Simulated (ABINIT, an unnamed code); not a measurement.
# HgS (Cinnabar): G0W0 on several meshes in ABINIT, part 2 of 2

Aim: the GW shift of HgS (Cinnabar) against the k mesh.

ABINIT 10.8.3; PBE and many-body steps on it, plane waves. Known limits of the many-body steps: not at the basis limit; no spin-orbit coupling; coarse k mesh.

So far. Step 4 (3×3×2): The gap on the mesh goes from 1.44 eV to 2.30 eV, a correction of +0.86 eV. Step 5 (Empty states on the mesh, 3×3×1 mesh, 231 bands): On this mesh the gap is 1.441 eV.

### Step 7. 3×3×1

This step: G0W0 on PBE, plane waves, norm-conserving pseudopotentials.

The input, run.abi:

```
acell 3*1.0 Angstrom
rprim 
  4.145000000008 -0.000000000002 0.000000000000
  -2.072500000002 3.589675298694 0.000000000000
  0.000000000000 0.000000000000 9.496000000000
ntypat 2
znucl 80 16
natom 6
typat 1 1 1 2 2 2
xred 
  0.719800000000 0.000000000000 0.666666666667
  0.000000000000 0.719800000000 0.333333333333
  0.280200000000 0.280200000000 0.000000000000
  0.488900000000 0.000000000000 0.166666666667
  0.000000000000 0.488900000000 0.833333333333
  0.511100000000 0.511100000000 0.500000000000
pp_dirpath "pseudos"
pseudos "Hg.upf, S.upf"
ecut 29
ngkpt 3 3 1
nshiftk 1
shiftk 0 0 0
kptopt 1
chksymbreak 0
istwfk *1
occopt 1
irdwfk 1
optdriver 4
nband 211
gwcalctyp 0
ecutsigx 29
symsigma 1
nkptgw 1
kptgw 
  0.0000000000 0.0000000000 0.0000000000
bdgw 
  38 42
ecuteps 5.2
irdscr 1
ppmodel 1
indata_prefix "in"
outdata_prefix "out"
tmpdata_prefix "tmp"
```

The run is started by

```sh
> OMP_NUM_THREADS=1 mpirun -n 8 abinit run.abi > log
```

Numbers of over 12 decimals in the logs are rounded to 6 here.

The program printed:

```text
.Version 10.8.3 of ABINIT. v10.8.2 released Aug 2026.

 Symmetries : space group P3_2 2 1 (#154); Bravais hP (primitive hexag.)
[... echo of the input left out ...]
== DATASET  1 ==================================================================
-   mpi_nproc: 8, omp_nthreads: 1 (-1 if OMP is not activated)

--- !DatasetInfo
iteration_state: {dtset: 1, }
dimensions: {natom: 6, nkpt: 3, mband: 211, nsppol: 1, nspinor: 1, nspden: 1, mpw: 7195, }
cutoff_energies: {ecut:  29.0, pawecutdg:  -1.0, }
electrons: {nelect:   7.80000000E+01, charge:   0.00000000E+00, occopt:   1.00000000E+00, tsmear:   1.00000000E-02, }

 SIGMA: Calculation of the GW corrections

 Based on a program developped by R.W. Godby, V. Olevano, G. Onida, and L. Reining.
 Incorporated in ABINIT by V. Olevano, G.-M. Rignanese, and M. Torrent.
.Using double precision arithmetic ; gwpc =  8

[... cell and pseudopotentials left out ...]
--------------------------------------------------------------------------------

 ==== K-mesh for the wavefunctions ====
 Number of points in the irreducible wedge :     3
[... list of points left out ...]
 Together with  6 symmetry operations and time-reversal symmetry
 yields     9 points in the full Brillouin Zone.

 ==== Q-mesh for screening function ====
 Number of points in the irreducible wedge :     3
[... list of points left out ...]
 Together with  6 symmetry operations and time-reversal symmetry
 yields     9 points in the full Brillouin Zone.

 vcoul_init : cutoff-mode = AUXILIARY_FUNCTION
 q-points for optical limit:   1
     1)      0.000010    0.000020    0.000030
 setmesh: FFT mesh size selected  =    36x   36x   90
          total number of points  =       116640

 Number of electrons calculated from density =   78.0000; Expected =   78.0000
[...]
number of q-points in IBZ                           3
 number of symmetry operations                       6
 number of k-points in BZ                            9
 number of q-points in BZ                            9
 number of frequencies for dSigma/dE                 9
 frequency step for dSigma/dE [eV]                0.25
 number of omega for Sigma on real axis              0
 max omega for Sigma on real axis  [eV]           0.00
 zcut for avoiding poles [eV]                     0.10

 EPSILON^-1 parameters (SCR file):
 dimension of the eps^-1 matrix on file            493
 dimension of the eps^-1 matrix used               493
 number of plane-waves for wavefunctions          7195
 number of bands                                   211
 number of q-points in IBZ                           3
 number of frequencies                               2
 number of real frequencies                          1
 number of imag frequencies                          1

 matrix elements of self-energy operator (all in [eV])

 Perturbative Calculation

--- !SelfEnergy_ee
iteration_state: {dtset: 1, }
kpoint     : [   0.000,    0.000,    0.000, ]
spin       : 1
KS_gap     :    1.441
QP_gap     :    2.341
Delta_QP_KS:    0.900
data: !SigmaeeData |
     Band     E0 <VxcDFT>   SigX SigC(E0)      Z dSigC/dE  Sig(E)    E-E0       E
       38   5.528 -14.931 -17.914   2.461   0.785  -0.274 -15.340  -0.410   5.118
       39   5.528 -14.931 -17.914   2.461   0.785  -0.274 -15.340  -0.410   5.118
       40   6.969 -14.970 -11.570  -2.786   0.799  -0.251 -14.480   0.490   7.459
       41   8.914 -11.785  -7.652  -3.681   0.813  -0.230 -11.418   0.367   9.281
       42   8.914 -11.785  -7.652  -3.681   0.813  -0.230 -11.418   0.367   9.281

== END DATASET(S) ==============================================================
================================================================================

 -outvars: echo values of variables after computation  --------
           etotal      0.0000000000E+00
            nband         211
             nkpt           3
          spgroup         154
 [... the other variables as echoed above ...]

 Calculation completed.
```

This step gave:

- G0W0 gap on the points computed: 2.341 eV
- starting gap on the mesh: 1.441 eV
- k of the valence top: 0, 0, 0
- k of the conduction bottom: 0, 0, 0
- Z at the valence top: 0.785
- Z at the conduction bottom: 0.799
- least direct G0W0 gap on the computed points: 2.341 eV

Against G0W0 in ABINIT (3×3×2 mesh, 211 bands, screening to 141.5 eV, Godby-Needs plasmon pole), the gap moves by +0.037 eV.

### Step 8. Empty states on the mesh, 6×6×2 mesh, 231 bands

This step: DFT, PBE, plane waves, norm-conserving pseudopotentials.

run.abi, as its differences from that of step 7:

```diff
@@ -19,3 +19,3 @@
 ecut 29
-ngkpt 3 3 1
+ngkpt 6 6 2
 nshiftk 1
@@ -24,18 +24,10 @@
 chksymbreak 0
+iscf -2
+irdden 1
 istwfk *1
-occopt 1
-irdwfk 1
-optdriver 4
-nband 211
-gwcalctyp 0
-ecutsigx 29
-symsigma 1
-nkptgw 1
-kptgw 
-  0.0000000000 0.0000000000 0.0000000000
-bdgw 
-  38 42
-ecuteps 5.2
-irdscr 1
-ppmodel 1
+nband 231
+nbdbuf 20
+tolwfr 1e-09
+nstep 60
+prtvol 0
 indata_prefix "in"
```

The program printed:

```text
.Version 10.8.3 of ABINIT. v10.8.2 released Aug 2026.

 Symmetries : space group P3_2 2 1 (#154); Bravais hP (primitive hexag.)
[... echo of the input left out ...]
== DATASET  1 ==================================================================
-   mpi_nproc: 8, omp_nthreads: 1 (-1 if OMP is not activated)

--- !DatasetInfo
iteration_state: {dtset: 1, }
dimensions: {natom: 6, nkpt: 14, mband: 231, nsppol: 1, nspinor: 1, nspden: 1, mpw: 7195, }
cutoff_energies: {ecut:  29.0, pawecutdg:  -1.0, }
[...]
2.35316    2.39240    2.39240    2.39284    2.40558    2.40558    2.41711    2.43689
   2.43689    2.44349    2.44349    2.44724    2.46461    2.50190    2.50357    2.50359
   2.52933    2.52949    2.53524    2.53585    2.54160    2.55286    2.56655
 prteigrs : prtvol=0 or 1, do not print more k-points.

== END DATASET(S) ==============================================================
================================================================================

 -outvars: echo values of variables after computation  --------
            nband         231
             nkpt          14
          spgroup         154
 [... the other variables as echoed above ...]

 Calculation completed.
```

Numbers from this step:

| Property | Result |
| --- | --- |
| gap | 1.441 eV |
| k of the valence top | 0, 0, 0 |
| k of the conduction bottom | 0, 0, 0 |
| least direct gap | 1.441 eV |
| k points computed | 14 |
| lowest point of the top converged band, above the valence top | 58.4476 eV |

On this mesh the gap is 1.441 eV.

### Step 9. Screening, 6×6×2 mesh, 211 bands, screening to 141.5 eV

This step: RPA screening on PBE, plane waves, norm-conserving pseudopotentials.

run.abi, as its differences from that of step 8:

```diff
@@ -24,10 +24,11 @@
 chksymbreak 0
-iscf -2
-irdden 1
 istwfk *1
-nband 231
-nbdbuf 20
-tolwfr 1e-09
-nstep 60
-prtvol 0
+occopt 1
+irdwfk 1
+optdriver 3
+nband 211
+ecuteps 5.2
+inclvkb 2
+awtr 1
+symchi 1
 indata_prefix "in"
```

The program printed:

```text
.Version 10.8.3 of ABINIT. v10.8.2 released Aug 2026.

 Symmetries : space group P3_2 2 1 (#154); Bravais hP (primitive hexag.)
[... echo of the input left out ...]
== DATASET  1 ==================================================================
-   mpi_nproc: 8, omp_nthreads: 1 (-1 if OMP is not activated)

--- !DatasetInfo
iteration_state: {dtset: 1, }
dimensions: {natom: 6, nkpt: 14, mband: 211, nsppol: 1, nspinor: 1, nspden: 1, mpw: 7195, }
cutoff_energies: {ecut:  29.0, pawecutdg:  -1.0, }
[...]
--------------------------------------------------------------------------------
[... chi0 elements left out ...]
 For q-point:  0.000010 0.000020 0.000030
  dielectric constant =   7.6542
  dielectric constant without local fields =   8.9527

  Average fulfillment of the sum rule on Im[epsilon] for q-point    1 :     70.08  [%]
[... wings left out ...]
  q-point number  2        q = ( 0.166667, 0.000000, 0.000000) [r.l.u.]
--------------------------------------------------------------------------------
[... chi0 elements left out ...]
  Average fulfillment of the sum rule on Im[epsilon] for q-point    2 :     78.77  [%]

 [... 12 further q-points ...]
```

This step gave:

```
ε∞ with local fields, on this mesh, along the program's q direction : 7.654
the same without local fields                                       : 8.953
plasma frequency                                                    : 27.59 eV
plane waves in the screening matrix                                 : 493
```

### Step 10. 6×6×2

This step: G0W0 on PBE, plane waves, norm-conserving pseudopotentials.

run.abi, as its differences from that of step 9:

```diff
@@ -27,8 +27,15 @@
 irdwfk 1
-optdriver 3
+optdriver 4
 nband 211
+gwcalctyp 0
+ecutsigx 29
+symsigma 1
+nkptgw 1
+kptgw 
+  0.0000000000 0.0000000000 0.0000000000
+bdgw 
+  38 42
 ecuteps 5.2
-inclvkb 2
-awtr 1
-symchi 1
+irdscr 1
+ppmodel 1
 indata_prefix "in"
```

The program printed:

```text
.Version 10.8.3 of ABINIT. v10.8.2 released Aug 2026.

 Symmetries : space group P3_2 2 1 (#154); Bravais hP (primitive hexag.)
[... echo of the input left out ...]
== DATASET  1 ==================================================================
-   mpi_nproc: 8, omp_nthreads: 1 (-1 if OMP is not activated)

--- !DatasetInfo
iteration_state: {dtset: 1, }
dimensions: {natom: 6, nkpt: 14, mband: 211, nsppol: 1, nspinor: 1, nspden: 1, mpw: 7195, }
cutoff_energies: {ecut:  29.0, pawecutdg:  -1.0, }
[...]
40   6.969 -14.974 -11.998  -2.430   0.802  -0.247 -14.536   0.438   7.407
       41   8.914 -11.796  -7.824  -3.548   0.815  -0.228 -11.451   0.345   9.259
       42   8.914 -11.796  -7.824  -3.548   0.815  -0.228 -11.451   0.345   9.259

== END DATASET(S) ==============================================================
================================================================================

 -outvars: echo values of variables after computation  --------
           etotal      0.0000000000E+00
            nband         211
             nkpt          14
          spgroup         154
 [... the other variables as echoed above ...]

 Calculation completed.
```

This step gave:

| Item | Value |
| --- | --- |
| G0W0 gap on the points computed | 2.33 eV |
| starting gap on the mesh | 1.441 eV |
| k of the valence top | 0, 0, 0 |
| k of the conduction bottom | 0, 0, 0 |
| least direct G0W0 gap on the computed points | 2.33 eV |

Against G0W0 in ABINIT (3×3×2 mesh, 211 bands, screening to 141.5 eV, Godby-Needs plasmon pole), the gap moves by +0.026 eV.

### Step 11. Side by side

| run | mesh | bands | screening cutoff (eV) | DFT gap (eV) | gap on the mesh (eV) | direct (eV) | ε∞ used |
| --- | --- | --- | --- | --- | --- | --- | --- |
| 3×3×2 | 3×3×2 | 211 | 141.5 | 1.441 | 2.304 | 2.304 | 8.52 |
| 3×3×1 | 3×3×1 | 211 | 141.5 | 1.441 | 2.341 | 2.341 | 8.59 |
| 6×6×2 | 6×6×2 | 211 | 141.5 | 1.441 | 2.330 | 2.330 | 7.65 |

### Step 12. Outcome

| Property | Result |
| --- | --- |
| 3×3×2 | 2.304 eV |
| 3×3×1 | 2.341 eV |
| 6×6×2 | 2.330 eV |
| known limits | not at the basis limit; no spin-orbit coupling; coarse k mesh |

What this shows: 3×3×1: +0.037 eV against 3×3×2. 6×6×2: +0.026 eV against 3×3×2. Bands and cutoff are finite, so the gap is not at the basis limit. The miss can reach some tenths of an eV and take either sign; the mesh is an error of its own. In the G0W0 runs levels were corrected at 1 k point alone, so a gap called «on the mesh» is the least over those, and an edge elsewhere would be missed. The 3×3×2 mesh is coarse for this cell, which bears on the long-range parts of exchange and screening. The many-body steps are scalar-relativistic: spin-orbit coupling is not in them.

[Paths, hosts, dates, memory and timing lines, banners, echoed tables and standing remarks are left out of the program output.]

[Logs are printed without paths, hosts, clocks, repeated set-up lines and the standing remarks that a program may print on its own settings, such as how far it seeks lower states.]

[Runs of the session that timed out or met a known fault of the program may be left out.]

[Hosts, paths, dates, database ids (printed as entryN), source tags and the programs' standing remarks are cut or masked in the printed files.]

[G0W0 gaps are taken among the corrected bands and points alone; a level outside them can change the order at an edge.]

[Where the unnamed code stands beside ABINIT at settings called matched, ABINIT's density can come from a denser mesh and the files from another edition; pairs whose starting gaps differed by over 0.03 eV were left out, so agreement reads better than it is.]
